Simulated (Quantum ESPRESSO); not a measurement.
## Be2C: electronic free energy of the static lattice less the lowest against volume, fitted and tested on a withheld row

The database entry behind the starting cell differs from later determinations by our own check (0.1 to 0.3 % short, probably kX units), so it need not match the best structure at ambient conditions.

System: Be2C, 2 Be and 1 C in the cell, space group Fm-3m. From the study “Be2C (Fm-3m): a volume series of phonon spectra”.

Method: DFT PBE+D3(BJ), scalar-relativistic, plane waves, GBRV ultrasoft pseudopotentials (Quantum ESPRESSO 7.5). Settings shared by all rows: cutoff 45 Ry, 12×12×12 k-mesh, fixed occupations, SCF threshold 1.00e-12 Ry. The fitted bulk modulus rises from 210 to 217 GPa between 100 and 850 K while the crystal expands, which a sound fit does not give, so modulus and expansion are not to be trusted. The printed pressures lie 0.14 GPa below −dE/dV of the same runs on average, in a series that spans 16 GPa: energy and stress disagree, as they do when the basis is incomplete, so the pressures are not converged. The supercell is 7.5 Å across at its narrowest and was not tested against a larger one: only its own wavevectors are exact, and acoustic branches between them, with the entropy at low temperature, can be off.

Each row is one run; the cell is scaled evenly and the fractional positions agree within 0.0002.

The table, with one value held back (times on 4 MPI ranks of Arm Neoverse V2, shared host):

```csv
volume (Å³/atom),electronic free energy of the static lattice less the lowest (meV/atom),time
6.3278,?,2.6 s
6.4256,1.076,2.6 s
6.5235,0.000,2.7 s
6.6213,0.910,3.3 s
6.7192,3.627,2.8 s
6.8496,9.896,2.9 s
```

**Question.** Choose a law, fit it, and give the withheld electronic free energy of the static lattice less the lowest (volume = 6.3278 Å³/atom).

**Law.** Energy against volume follows the Birch–Murnaghan form, which is a polynomial in the Eulerian strain: second order (which fixes B′ at 4), a parabola in t = (V/6.6213)^(−2/3) − 1. In symbols, E = c0 + c1 t + c2 t², with electronic free energy of the static lattice less the lowest in meV/atom.

**Fit.** Least squares on 5 rows gives c0 = 0.90205, c1 = -186.542 and c2 = 9660.16.

```csv
volume (Å³/atom),t,computed,fit,computed − fit
6.4256,0.020203,1.076,1.0761,-0.0001
6.5235,0.0099698,0.000,0.0025,-0.0025
6.6213,0,0.910,0.9021,0.0080
6.7192,-0.0097372,3.627,3.6344,-0.0074
6.8496,-0.022346,9.896,9.8940,0.0020
```

The slope vanishes at t = 0.009655, so the minimum lies at V = 6.6213 × (1 + t)^(−3/2) = 6.527 Å³/atom. There B = V d²E/dV² = (4/9)(1 + t)² (d²E/dt²) / V = 215 GPa.

**Prediction.** At volume = 6.3278 Å³/atom, t = 0.030688, so the law predicts 4.2747 meV/atom. The computed value is 4.247 meV/atom, 0.0277 below the prediction. The row lies beyond the fitted rows, so this is an extrapolation. The miss is 5.5 times the rms residual of the fit, 0.0050.

[Logs are printed without paths, hosts, clocks, repeated set-up lines and the standing remarks that a program may print on its own settings, such as how far it seeks lower states.]

[Hosts, paths, dates, database ids (printed as entryN), source tags and the programs' standing remarks are cut or masked in the printed files.]

[A step with changed settings may run another functional than the one named; its input shows which.]
